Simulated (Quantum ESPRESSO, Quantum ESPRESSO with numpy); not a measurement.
# Strain and the band edges of BAs, part 2 of 2

Aim: how do the band edges of BAs move and split under small strains?

Quantum ESPRESSO 7.5; DFT LDA, scalar-relativistic, plane waves, PseudoDojo norm-conserving pseudopotentials.

So far. Step 10 (Ground state of the strained cell: along z, -1 %): The run ends at a pressure of -2.84 GPa.

### Step 14. Ground state of the strained cell: shear along [111], -1 %

The cell differs from the one that the last finished run ended in (a 3.412 → 3.344 Å, b 3.412 → 3.344 Å, c 3.412 → 3.344 Å, α 58.7 → 61.3°, β 58.7 → 61.3°, γ 58.7 → 61.3°).

Input file relax.in:

```
 &control
    calculation='relax',
    prefix='x',
    outdir='./tmp',
    pseudo_dir='./pseudo',
    tprnfor=.true.,
    tstress=.true.,
    forc_conv_thr=1.5d-04,
    etot_conv_thr=1.0d-06,
    nstep=40,
 /
 &system
    ibrav=0,
    nat=2,
    ntyp=2,
    ecutwfc=80.0,
    occupations='fixed',
    nbnd=11,
 /
 &electrons
    conv_thr=1.0d-10,
    mixing_beta=0.7,
    electron_maxstep=100,
 /
 &ions
 /
ATOMIC_SPECIES
 B      10.8100  B.upf
 As     74.9216  As.upf
CELL_PARAMETERS angstrom
    -0.047770000    2.364615000    2.364615000
     2.364615000   -0.047770000    2.364615000
     2.364615000    2.364615000   -0.047770000
ATOMIC_POSITIONS crystal
 B      0.000000000   0.000000000   0.000000000
 As     0.750000000   0.750000000   0.750000000
K_POINTS automatic
 8 8 8 0 0 0
```

Started as:

```bash
> OMP_NUM_THREADS=1 mpirun -n 8 pw.x -nk 8 -in relax.in > relax.out
```

The job ended after 11 s (8 MPI ranks of Arm Neoverse V1, shared host; peak memory 0.22 GiB; 90 s of CPU time).

### Step 15. Strained cell: shear along [111], -1 %

Input file bands.in:

```
 &control
  verbosity = 'high'
    calculation='bands',
    prefix='x',
    outdir='./tmp',
    pseudo_dir='./pseudo',
 /
 &system
  nbnd = 17
    ibrav=0,
    nat=2,
    ntyp=2,
    ecutwfc=80.0,
    occupations='fixed',
 /
 &electrons
  diago_full_acc = .true.
  diago_thr_init = 1.0d-9
    conv_thr=1.0d-10,
    mixing_beta=0.7,
    electron_maxstep=100,
 /
 ATOMIC_SPECIES
 B      10.8100  B.upf
 As     74.9216  As.upf
CELL_PARAMETERS angstrom
    -0.047770000    2.364615000    2.364615000
     2.364615000   -0.047770000    2.364615000
     2.364615000    2.364615000   -0.047770000
ATOMIC_POSITIONS crystal
 B      0.000932431   0.000932431   0.000932431
 As     0.749067569   0.749067569   0.749067569
K_POINTS crystal
 4
   0.000000000  0.400200968  0.400200968 1
   0.400200968  0.000000000  0.400200968 1
   0.400200968  0.400200968  0.000000000 1
   0.000000000  0.000000000  0.000000000 1
```

Started as:

```bash
> OMP_NUM_THREADS=1 mpirun -n 8 pw.x -nk 8 -in bands.in > bands.out
```

Wall time 1.1 s (8 MPI ranks); peak memory 0.22 GiB; 8.5 s of CPU time.

From the highest filled level of the list; bands 1 to 9 are filled. Levels at the listed points:

| k1 | k2 | k3 | band 7 (eV) | band 8 (eV) | band 9 (eV) | band 10 (eV) | band 11 (eV) | band 12 (eV) |
| --- | --- | --- | --- | --- | --- | --- | --- | --- |
| 0 | 0.4002 | 0.4002 | -7.393 | -4.136 | -3.828 | 0.9628 | 2.114 | 10.08 |
| 0.4002 | 0 | 0.4002 | -7.393 | -4.136 | -3.828 | 0.9628 | 2.114 | 10.08 |
| 0.4002 | 0.4002 | 0 | -7.393 | -4.136 | -3.828 | 0.9628 | 2.114 | 10.08 |
| 0 | 0 | 0 | -0.2148 | -0.2148 | 0 | 2.973 | 2.973 | 3.284 |

### Step 16. Deformation potentials

Levels of different cells share no zero. Differences between bands need none; single edges are taken against the potential at the nuclei and a deep semicore band.

This step: DFT LDA, scalar-relativistic, plane waves, PseudoDojo norm-conserving pseudopotentials (Quantum ESPRESSO with numpy post-processing).

This step gave:

```
bulk modulus                            : 130.5 GPa
conduction volume potential             : -0.712 eV, from the deepest semicore band
valence volume potential                : -1.556 eV, from the deepest semicore band
C11                                     : 269.4 GPa
C12                                     : 60.8 GPa
C44                                     : 147.4 GPa
shear deformation potential b           : -3.227 eV (Bir-Pikus, valence band at Γ)
shear deformation potential d           : -4.298 eV (Bir-Pikus, valence band at Γ)
Ξu of the Δ valleys                     : 13.00 eV, Herring-Vogt Xi_u of that conduction valley
effective acoustic potentials           : 8.25, 6.95 eV, electrons and holes, as the scattering model takes them: the volume part, with a shear part where a uniaxial potential or b and d were obtained; below cubic symmetry the r.m.s. over the strain directions that were run, each counted once
volume deformation potential of the gap : 0.844 eV, dE_gap/dlnV
pressure coefficient of the gap         : -6.5 meV/GPa
```

Central differences at +-0.01; hydro per unit volume strain; trig: xy = yz = xz; mean over a degenerate set; potential at the nuclei: smooth potential under a Gaussian of 0.2 Å, mean over atoms; neither reference gives absolute potentials. Deformation, by row:

| strain | band | point | kx (Å⁻¹) | ky (Å⁻¹) | kz (Å⁻¹) | dE/d(strain), from the electrostatic potential at the nuclei (eV) | the same from the deepest semicore band (eV) | lowest branch less the mean (eV) | highest branch less the mean (eV) |
| --- | --- | --- | --- | --- | --- | --- | --- | --- | --- |
| hydro | conduction | Γ-X 0.80 | 1.053 | 0 | 0 | 1.697 | -0.712 | - | - |
| hydro | valence | Γ | 0 | 0 | 0 | 0.853 | -1.556 | 0 | 0 |
| zz | conduction | Γ-X 0.80 | 1.053 | 0 | 0 | -2.631 | -5.043 | - | - |
| zz | conduction | Γ-X 0.80 | 0 | 0 | 1.053 | 10.37 | 7.954 | - | - |
| zz | valence | Γ | 0 | 0 | 0 | 0.857 | -1.554 | -6.455 | 3.227 |
| trig | conduction | Γ-X 0.80 | 1.053 | 0 | 0 | 0.195 | 0.2 | - | - |
| trig | valence | Γ | 0 | 0 | 0 | 0.013 | 0.018 | -14.89 | 7.444 |

One per cent more volume, by uniform scaling, moves the gap of 1.14 eV by +8 meV.

### Step 17. Results

```
bulk modulus                            : 130.5 GPa
conduction volume potential             : -0.712 eV, from the deepest semicore band
valence volume potential                : -1.556 eV, from the deepest semicore band
C11                                     : 269.4 GPa
C12                                     : 60.8 GPa
C44                                     : 147.4 GPa
shear deformation potential b           : -3.227 eV (Bir-Pikus, valence band at Γ)
shear deformation potential d           : -4.298 eV (Bir-Pikus, valence band at Γ)
Ξu of the Δ valleys                     : 13.00 eV, Herring-Vogt Xi_u of that conduction valley
effective acoustic potentials           : 8.25, 6.95 eV, electrons and holes, as the scattering model takes them: the volume part, with a shear part where a uniaxial potential or b and d were obtained; below cubic symmetry the r.m.s. over the strain directions that were run, each counted once
volume deformation potential of the gap : 0.844 eV, dE_gap/dlnV
pressure coefficient of the gap         : -6.5 meV/GPa
```

In words: The gap changes by 0.84 eV per unit of uniform volume strain, and by -6 meV per GPa of hydrostatic pressure. Uniform shrinking of the cell narrows the gap. A stretch along a cube axis splits the equivalent conduction valleys, which repopulates them and changes the conductivity mass. Differences between bands need no reference. Shifts of a single edge depend on the reference, and neither one used here is absolute. Spin–orbit coupling is left out, which can shift and split bands of the heavier elements.

Calculation against experiment:

| quantity | measured | LDA PseudoDojo norm-conserving, Quantum ESPRESSO |
| --- | --- | --- |
| band gap (direct gap) (eV) | 4.12 | 3.26 (-0.86 eV) |

Measured values from arxiv:1911.04914 (2019).

How well it matches: The band gap is off by -0.86 eV: a clear miss. Local and semilocal functionals usually give gaps below the measured ones. An optical gap can lie under the band gap by the exciton's binding. Zero-point and thermal motion shift the measured gap. No cell relaxation is part of this session.

[Launcher and loader lines and one remark on files are left out of these logs.]

[Logs are printed without paths, hosts, clocks, repeated set-up lines and the standing remarks that a program may print on its own settings, such as how far it seeks lower states.]

[Hosts, paths, dates, database ids (printed as entryN), source tags and the programs' standing remarks are cut or masked in the printed files.]
